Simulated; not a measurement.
# Charge state −1 of H_i (antibonding, by C) in C (Fd-3m)

How does the lattice of C (Fd-3m) respond to H_i (antibonding, by C) at charge −1, and which states lie at the filling edge? The model is a cell of 128 host atoms with 1 H put in.

Calculated with an electronic-structure code; plane-wave PAW DFT, PBEsol; relaxation and single points of a defect supercell at fixed charge in a uniform background.

### 1. Starting point

The cell holds 129 atoms: 128 C and 1 H. Cell: a = 10.052 Å, b = 10.052 Å, c = 10.052 Å, α = 60.0°, β = 60.0°, γ = 60.0°. It derives from C (space group Fd-3m). Nearest the centre at fractional (0.634, 0.455, 0.455): H129 at 0.00 Å, C85 at 1.10 Å, C86 at 1.57 Å, C84 at 1.57 Å, C78 at 1.57 Å, C117 at 1.74 Å, C115 at 1.74 Å, C109 at 1.74 Å. The cell carries charge −1.

Screening for the image-charge correction: ε∞ = 5.87, ε0 = 5.87, from a response run on this crystal (DFPT, PBEsol) at that run's own cell.

The cell's shortest repeat is 10.1 Å.

### 2. Geometry, PBEsol

Random displacements of about 0.05 Å break the site symmetry at the start, so that the relaxation can reach a distorted minimum if there is one. Forces are taken at one point at (¼, ¼, ¼). The cell holds 1 electron more than the neutral one, with a uniform background that keeps it neutral on the whole.

qm1.relax/input.yaml

```yaml
crystal:
  lattice:
    - [0.0, 7.10752372, 7.10752372]
    - [7.10752372, 0.0, 7.10752372]
    - [7.10752372, 7.10752372, 0.0]
  atoms:
    - { symbol: C, position: [0.0, 0.0, 0.0] }
    - { symbol: C, position: [0.0625, 0.0625, 0.0625] }
[... 8 atom lines left out ...]
    - { symbol: C, position: [0.0, 0.25, 0.25] }
    - { symbol: C, position: [0.0625, 0.3125, 0.3125] }
    - { symbol: C, position: [0.0, 0.25, 0.5] }
[... 5 atom lines left out ...]
    - { symbol: C, position: [0.0, 0.5, 0.25] }
[... 26 atom lines left out ...]
    - { symbol: C, position: [0.3125, 0.3125, 0.5625] }
[... 1 atom line left out ...]
    - { symbol: C, position: [0.3125, 0.3125, 0.8125] }
[... 3 atom lines left out ...]
    - { symbol: C, position: [0.3125, 0.5625, 0.3125] }
    - { symbol: C, position: [0.25, 0.5, 0.5] }
    - { symbol: C, position: [0.3125, 0.5625, 0.5625] }
    - { symbol: C, position: [0.25, 0.5, 0.75] }
    - { symbol: C, position: [0.3125, 0.5625, 0.8125] }
[... 3 atom lines left out ...]
    - { symbol: C, position: [0.3125, 0.8125, 0.3125] }
    - { symbol: C, position: [0.25, 0.75, 0.5] }
    - { symbol: C, position: [0.3125, 0.8125, 0.5625] }
[... 7 atom lines left out ...]
    - { symbol: C, position: [0.5625, 0.0625, 0.5625] }
[... 1 atom line left out ...]
    - { symbol: C, position: [0.5625, 0.0625, 0.8125] }
[... 3 atom lines left out ...]
    - { symbol: C, position: [0.5625, 0.3125, 0.3125] }
    - { symbol: C, position: [0.5, 0.25, 0.5] }
    - { symbol: C, position: [0.5625, 0.3125, 0.5625] }
    - { symbol: C, position: [0.5, 0.25, 0.75] }
    - { symbol: C, position: [0.5625, 0.3125, 0.8125] }
[... 2 atom lines left out ...]
    - { symbol: C, position: [0.5, 0.5, 0.25] }
    - { symbol: C, position: [0.5625, 0.5625, 0.3125] }
    - { symbol: C, position: [0.5, 0.5, 0.5] }
    - { symbol: C, position: [0.5625, 0.5625, 0.5625] }
    - { symbol: C, position: [0.5, 0.5, 0.75] }
    - { symbol: C, position: [0.5625, 0.5625, 0.8125] }
[... 1 atom line left out ...]
    - { symbol: C, position: [0.5625, 0.8125, 0.0625] }
    - { symbol: C, position: [0.5, 0.75, 0.25] }
    - { symbol: C, position: [0.5625, 0.8125, 0.3125] }
    - { symbol: C, position: [0.5, 0.75, 0.5] }
    - { symbol: C, position: [0.5625, 0.8125, 0.5625] }
[... 7 atom lines left out ...]
    - { symbol: C, position: [0.8125, 0.0625, 0.5625] }
[... 4 atom lines left out ...]
    - { symbol: C, position: [0.75, 0.25, 0.25] }
    - { symbol: C, position: [0.8125, 0.3125, 0.3125] }
    - { symbol: C, position: [0.75, 0.25, 0.5] }
    - { symbol: C, position: [0.8125, 0.3125, 0.5625] }
    - { symbol: C, position: [0.75, 0.25, 0.75] }
[... 2 atom lines left out ...]
    - { symbol: C, position: [0.8125, 0.5625, 0.0625] }
    - { symbol: C, position: [0.75, 0.5, 0.25] }
    - { symbol: C, position: [0.8125, 0.5625, 0.3125] }
    - { symbol: C, position: [0.75, 0.5, 0.5] }
    - { symbol: C, position: [0.8125, 0.5625, 0.5625] }
[... 4 atom lines left out ...]
    - { symbol: C, position: [0.75, 0.75, 0.25] }
[... 5 atom lines left out ...]
    - { symbol: H, position: [0.634029, 0.455324, 0.455324] }
  host:
    repeats: [4, 4, 4]
    atoms:
      - { symbol: C, position: [0.0, 0.0, 0.0] }
      - { symbol: C, position: [0.25, 0.25, 0.25] }
total_charge: -1
basis:
  ecutwfc: 420
  xc_grid: 2
hamiltonian:
  xc: pbesol
  pseudopotentials: { kind: paw, paw: { folder: soft_1 }, xc_functional: pbe }
kpoints:
  mp_grid: { grid: [1, 1, 1], shift: [0.25, 0.25, 0.25] }
scf:
  occupations: { method: fixed }
  max_iter: 60
output:
  forces: true
  charged_corrections:
    epsilon: 5.87
    static_epsilon: 5.87
    defect_position: [0.634029, 0.455324, 0.455324]
relax:
  f_tol: 0.02
  max_steps: 80
  random_displacement: { amplitude: 0.05, seed: 636 }
checkpoint:
  write: "../qm1.relax.run"
  compress: false
  write_wavefunctions: true
  write_every: 100000
```

Launch:

```sh
> dft run input.yaml --threads 4 --pin off --max-ram 7536MiB --backend cpu --events-out ev --progress --plain --runs-dir out
```

Numbers of over 12 decimals in the logs are rounded to 6 here.

What it wrote:

```text
[... repeated set-up lines and file paths are left out, and long positions are rounded to six places ...]
Engine: dft, aarch64-unknown-linux-gnu
Pseudopotentials: kind: paw
Pseudopotential: C, paw, valence charge 4, recommended cutoff 420 eV (normal), soft_1/C.paw
Pseudopotential: H, paw, valence charge 1, recommended cutoff 420 eV (normal), soft_1/H.paw
Functional definition: PBEsol
  exchange = pbesol_x
  correlation = pbesol_c
Crystal: 129 atoms, lattice volume = 718.100 Å³
Basis set: ecut = 420 eV, 14163 PW (Γ), exchange–correlation on 144×144×144 points (8 copies of the dense FFT grid, shifted against one another)
Bands: 386, of which v1, the nominal top of the filled ones, is band 257 counted from 1 (256 counted from 0)
Symmetry: 1 space group operations
k-points: 1
Non-local potential: C, projectors of the file, l = 0: 2, l = 1: 2, l = 2: 1
Non-local potential: H, projectors of the file, l = 0: 2, l = 1: 1
PAW form: soft (Blöchl's): semilocal exchange-correlation on the pseudo side does not see the compensation charge
PAW frozen core: C, regenerated for the run's functional, and the local potential with it (the file was generated under x = pbe(κ = 0.804, μ = 0.219515), c = pbe(β = 0.066725))
PAW one-centre angular grid: C, 110 points (default); XC on 64 Gauss nodes
PAW one-centre angular grid: H, 110 points (default); XC on 64 Gauss nodes
Initial density: superposition of atomic densities (chi_scale 0.1, normalization cell, long waves kept (reshape's long-wave potential 0.04 eV rms))
Initial wavefunctions: pseudopotential atomic-orbital guess
Functional: x = pbesol(κ = 0.804, μ = 0.123457), c = pbesol(β = 0.046)
SCF iter   1: F=—  HF=-31592.755672 eV  |F-HF|=—  |Δ(HF+E_count)|=         —  Δρ=1.41e-1  dr2=1.01e2  ethr=3.10e-3  ⟨swp⟩=4.0  Hψ=1310  notcnv=0  defer=121
preconditioner: auto → Resta (q_TF=auto, 2.580 Å⁻¹)  ε∞=4.3  [insulator: Δε(μ)=1.571 eV  Ē_g=17.271 eV  n_scr=180 (ndim 8)  ℏωp=31.4 eV  f_vac=0.000  ε∞_Penn≈4.3]
SCF iter   2: F=—  HF=-31565.474825 eV  |F-HF|=—  |Δ(HF+E_count)|=    2.73e1  Δρ=7.60e-2  dr2=2.99e1  ethr=3.10e-3  ⟨swp⟩=2.0  Hψ=660  notcnv=0  defer=120
SCF iter   3: F=—  HF=-31553.996618 eV  |F-HF|=—  |Δ(HF+E_count)|=    1.15e1  Δρ=7.27e-3  dr2=2.93e-1  ethr=3.10e-3  ⟨swp⟩=2.0  Hψ=532  notcnv=0  defer=120
SCF iter   4: F=—  HF=-31554.054563 eV  |F-HF|=—  |Δ(HF+E_count)|=   5.79e-2  Δρ=2.80e-3  dr2=3.80e-2  ethr=5.70e-5  ⟨swp⟩=3.0  Hψ=704  notcnv=0  defer=127
SCF iter   5: F=—  HF=-31554.071411 eV  |F-HF|=—  |Δ(HF+E_count)|=   1.68e-2  Δρ=6.08e-4  dr2=2.05e-3  ethr=7.40e-6  ⟨swp⟩=3.0  Hψ=418  notcnv=0  defer=127
SCF iter   6: F=—  HF=-31554.071428 eV  |F-HF|=—  |Δ(HF+E_count)|=   1.72e-5  Δρ=1.33e-4  dr2=1.10e-4  ethr=4.00e-7  ⟨swp⟩=2.0  Hψ=643  notcnv=0  defer=127
SCF iter   7: F=-31554.071475 eV  HF=-31554.071475 eV  |F-HF|=4.66e-7  |Δ(HF+E_count)|=   4.64e-5  Δρ=2.65e-5  dr2=2.75e-6  ethr=1.95e-9  ⟨swp⟩=3.0  Hψ=1171  notcnv=0
SCF 1 converged in 7 iterations: F = -31554.071475 eV  dr2 = 2.75e-6
  greatest PAW one-centre occupation: 0.661 electrons in one spin orbital (limit 2), on the C atom at site 53 (counted from 0), in its partial waves of l = 0
relax step   1: F+E_penalty+E_count = -31554.07147510 eV  Δ(F+E_penalty+E_count) = +0.000e0 eV  max|allowed force component| = 4.560e0 eV/Å  Δτ_max = 0.0000 Å  (7 SCF iters, dr2 threshold 1.00e-5 eV, accepted)
[... the SCF cycles and remarks between the steps are left out from here to the last step ...]
relax step   2: F+E_penalty+E_count = -31560.84189767 eV  Δ(F+E_penalty+E_count) = -6.770e0 eV  max|allowed force component| = 2.442e0 eV/Å  Δτ_max = 0.1709 Å  (5 SCF iters, dr2 threshold 1.00e-4 eV, accepted)
relax step   3: F+E_penalty+E_count = -31562.60341406 eV  Δ(F+E_penalty+E_count) = -1.762e0 eV  max|allowed force component| = 9.035e-1 eV/Å  Δτ_max = 0.1302 Å  (5 SCF iters, dr2 threshold 1.00e-4 eV, accepted)
relax step   4: F+E_penalty+E_count = -31562.70753803 eV  Δ(F+E_penalty+E_count) = -1.041e-1 eV  max|allowed force component| = 1.956e-1 eV/Å  Δτ_max = 0.0657 Å  (5 SCF iters, dr2 threshold 1.00e-4 eV, accepted)
relax step   5: F+E_penalty+E_count = -31562.70139149 eV  Δ(F+E_penalty+E_count) = +6.147e-3 eV  max|allowed force component| = 5.406e-1 eV/Å  Δτ_max = 0.0567 Å  (5 SCF iters, dr2 threshold 2.39e-6 eV, rejected (line search))
relax step   6: F+E_penalty+E_count = -31562.71736821 eV  Δ(F+E_penalty+E_count) = -9.830e-3 eV  max|allowed force component| = 6.352e-2 eV/Å  Δτ_max = 0.0217 Å  (6 SCF iters, accepted)
relax step   7: F+E_penalty+E_count = -31562.71789446 eV  Δ(F+E_penalty+E_count) = -5.263e-4 eV  max|allowed force component| = 2.058e-2 eV/Å  Δτ_max = 0.0034 Å  (5 SCF iters, accepted)
SCF iter   1: F=—  HF=-31562.718667 eV  |F-HF|=—  |Δ(HF+E_count)|=         —  Δρ=8.61e-5  dr2=4.36e-5  ethr=9.22e-8  ⟨swp⟩=5.0  Hψ=716  notcnv=0  defer=120
SCF iter   2: F=—  HF=-31562.717949 eV  |F-HF|=—  |Δ(HF+E_count)|=   7.18e-4  Δρ=3.98e-5  dr2=6.66e-6  ethr=8.48e-9  ⟨swp⟩=2.0  Hψ=445  notcnv=0  defer=120
SCF iter   3: F=—  HF=-31562.717947 eV  |F-HF|=—  |Δ(HF+E_count)|=   2.14e-6  Δρ=8.89e-6  dr2=4.43e-7  ethr=1.30e-9  ⟨swp⟩=2.0  Hψ=455  notcnv=0  defer=120
SCF iter   4: F=-31562.717947 eV  HF=-31562.717947 eV  |F-HF|=1.10e-8  |Δ(HF+E_count)|=   1.14e-7  Δρ=1.99e-6  dr2=2.61e-8  ethr=1.95e-11  ⟨swp⟩=4.0  Hψ=955  notcnv=0
SCF 8 converged in 4 iterations: F = -31562.717947 eV  dr2 = 2.61e-8
relax step   8: F+E_penalty+E_count = -31562.71794696 eV  Δ(F+E_penalty+E_count) = -5.250e-5 eV  max|allowed force component| = 5.010e-3 eV/Å  Δτ_max = 0.0010 Å  (4 SCF iters, accepted)
NSCF: frozen V_eff on 1 k-points
the band table was solved once a step of the walk had ended and its energy, with any forces and stress, was formed, with the checks that follow a solve (1823 applications of the Hamiltonian). They found nothing against the state; [...]
SCF converged after 4 iterations
Free energy (F): -31562.717947 eV
Harris-Foulkes:  -31562.717947 eV  (|F-HF|=1.10e-8)
Internal energy: -31562.717947 eV  (E = F + TS)
E sigma→0 (E₀):  -31562.717947 eV
Fermi energy:    16.017867 eV
--- Per-component energies (eV) ---
  E_band       = 2313.629570
  E_kinetic    = 11596.122556
  E_local      = -7006.738484  (includes V_loc(G=0)·N_el)
  E_nonlocal   = 2946.780573
  E_hartree    = 1672.967654
  E_xc         = -6102.691953
  E_vxc        = -7562.525629  (∫ρ·V_xc dr)
  E_paw        = -12303.231766  (= ΣΔE_a)
  E_vpaw       = -1005.945910  (= ΣTr[D̂ρ^β])
  E_aug_tail   = 0.001361  (compensation charges beyond the density's cutoff)
  E_ewald      = -22368.628751
  E_core_change = 2.700862  (= ΣΔE_core)
  E_smearing   = -0.000000  (= −TS)
  E_closure    = -0.000000  (closes the sum)
  E_deformation_potential = -21.851357  (in the stress; not in F)
  Σ components = -31562.717947   (vs F -31562.717947, Δ=0.00e0)
--- Forces (eV/Å), atoms counted from 1 ---
  atom   1  C     -0.00025436     0.00047926     0.00042401
  atom   2  C     -0.00047807    -0.00023464     0.00006318
  [... 75 atoms left out ...]
  atom  78  C      0.00003376     0.00043314     0.00003276
  [... 5 atoms left out ...]
  atom  84  C      0.00035251     0.00067902     0.00033063
  atom  85  C      0.00286127    -0.00020167     0.00051870
  atom  86  C     -0.00170246    -0.00099307    -0.00054971
  [... 22 atoms left out ...]
  atom 109  C      0.00022498     0.00088374     0.00056543
  atom 110  C      0.00008023    -0.00147659     0.00015074
  [... 4 atoms left out ...]
  atom 115  C      0.00037832     0.00022532     0.00105062
  atom 116  C      0.00022002    -0.00001844    -0.00191619
  atom 117  C      0.00072598     0.00061378     0.00057091
  [... 11 atoms left out ...]
  atom 129  H     -0.00500973     0.00004967    -0.00030315
  max |Σ_I F_I| component: 1.81e-5 eV/Å
--- Charged-cell corrections in eV (Makov–Payne, q = -1.000 e, ε = 5.870) ---
  F (periodic)     = -31562.717947  (uncorrected; the corrections below are reported, never added to it)
  E_corr1          = +0.395605  (monopole, q²α_M/2εL)
  F Makov-Payne    = -31562.322342  (F + E_corr1; no measured alignment; for a localised charge, not one spread in a band: unchecked)
  no potential alignment in this run, which stands beside a crystal: run the host's input off dft write-host-input, and read the two finished runs by dft place-levels (neither reads a slab, a wire or a sheet, whose cell leaves a vacuum)
--- Band table (eV) ---
  k-point 0: bands = ["-8.0889", "-7.2226", "-6.7063", "-6.6400", [... 378 left out ...] "24.4948", "24.5019", "24.5114", "24.5203"]
--- Relaxed structure (8 steps of the walk, 7 accepted, 0 SCFs on fresh bases) ---
  F+E_penalty+E_count = -31562.71794696 eV   max|allowed force component| = 5.010e-3 eV/Å
  atoms:
    - { symbol: C, position: [-0.000307, -0.000404, 0.000224] }
    - { symbol: C, position: [0.062271, 0.062150, 0.062779] }
    [... 75 atoms left out ...]
    - { symbol: C, position: [0.563874, 0.305475, 0.565486] }
    [... 5 atoms left out ...]
    - { symbol: C, position: [0.563873, 0.564859, 0.306101] }
    - { symbol: C, position: [0.538513, 0.486555, 0.487184] }
    - { symbol: C, position: [0.563659, 0.564612, 0.565242] }
    [... 22 atoms left out ...]
    - { symbol: C, position: [0.752254, 0.244503, 0.501553] }
    - { symbol: C, position: [0.813529, 0.310767, 0.564279] }
    [... 4 atoms left out ...]
    - { symbol: C, position: [0.752254, 0.500925, 0.245130] }
    - { symbol: C, position: [0.813530, 0.563652, 0.311394] }
    - { symbol: C, position: [0.752249, 0.501132, 0.501759] }
    [... 11 atoms left out ...]
    - { symbol: H, position: [0.673685, 0.441029, 0.441651] }
```

Elapsed: 88 s, on 4 threads of Arm Neoverse V2, shared host; peak memory 1.9 GiB; 5.4 min of CPU time.

Step by step:

```
step  energy less that of the first step (eV)  largest force component (eV/Å)
   1                                   0.0000                          4.5596
   2                                  -6.7704                          2.4423
   3                                  -8.5319                          0.9035
   4                                  -8.6361                          0.1956
   5                                  -8.6299                          0.5406
   6                                  -8.6459                          0.0635
   7                                  -8.6464                          0.0206
   8                                  -8.6465                          0.0050
```

Relaxation step 5 was tried and not accepted.

The atoms that moved most (Å, from the sites as typed, ahead of the random displacement, the mean shift of all atoms taken out):

```
atom      dx      dy      dz  length
H129  -0.195   0.182   0.182   0.323
 C85  -0.183   0.180   0.180   0.314
 C54   0.075  -0.068  -0.068   0.122
 C84  -0.025  -0.038   0.029   0.054
 C78  -0.025   0.029  -0.038   0.054
 C86   0.038   0.025   0.025   0.052
C117   0.024   0.026   0.026   0.044
C115  -0.025  -0.021   0.025   0.041
```

The largest force component ends at 0.0050 eV/Å, within the tolerance of 0.02 eV/Å. The energy fell by 8.65 eV, counted from the randomly displaced start.

Neighbours of H129 at the end:

```
atom  distance (Å)
 C85         1.109
C115         1.617
C109         1.617
C117         1.635
 C84         1.749
 C78         1.749
 C86         1.762
C108         1.853
C116         1.868
C110         1.868
```

(Continued in part 2 of 2.)

[Logs are printed without paths, hosts, clocks, repeated set-up lines and the standing remarks that a program may print on its own settings, such as how far it seeks lower states.]

[Hosts, paths, dates, database ids (printed as entryN), source tags and the programs' standing remarks are cut or masked in the printed files.]

[A defect's name tells the site on which it was built; relaxed atoms can leave that site.]

[For some hosts the program warned that the k-mesh of the response run may be too coarse for force constants and the static dielectric constant; such warnings are not shown here.]
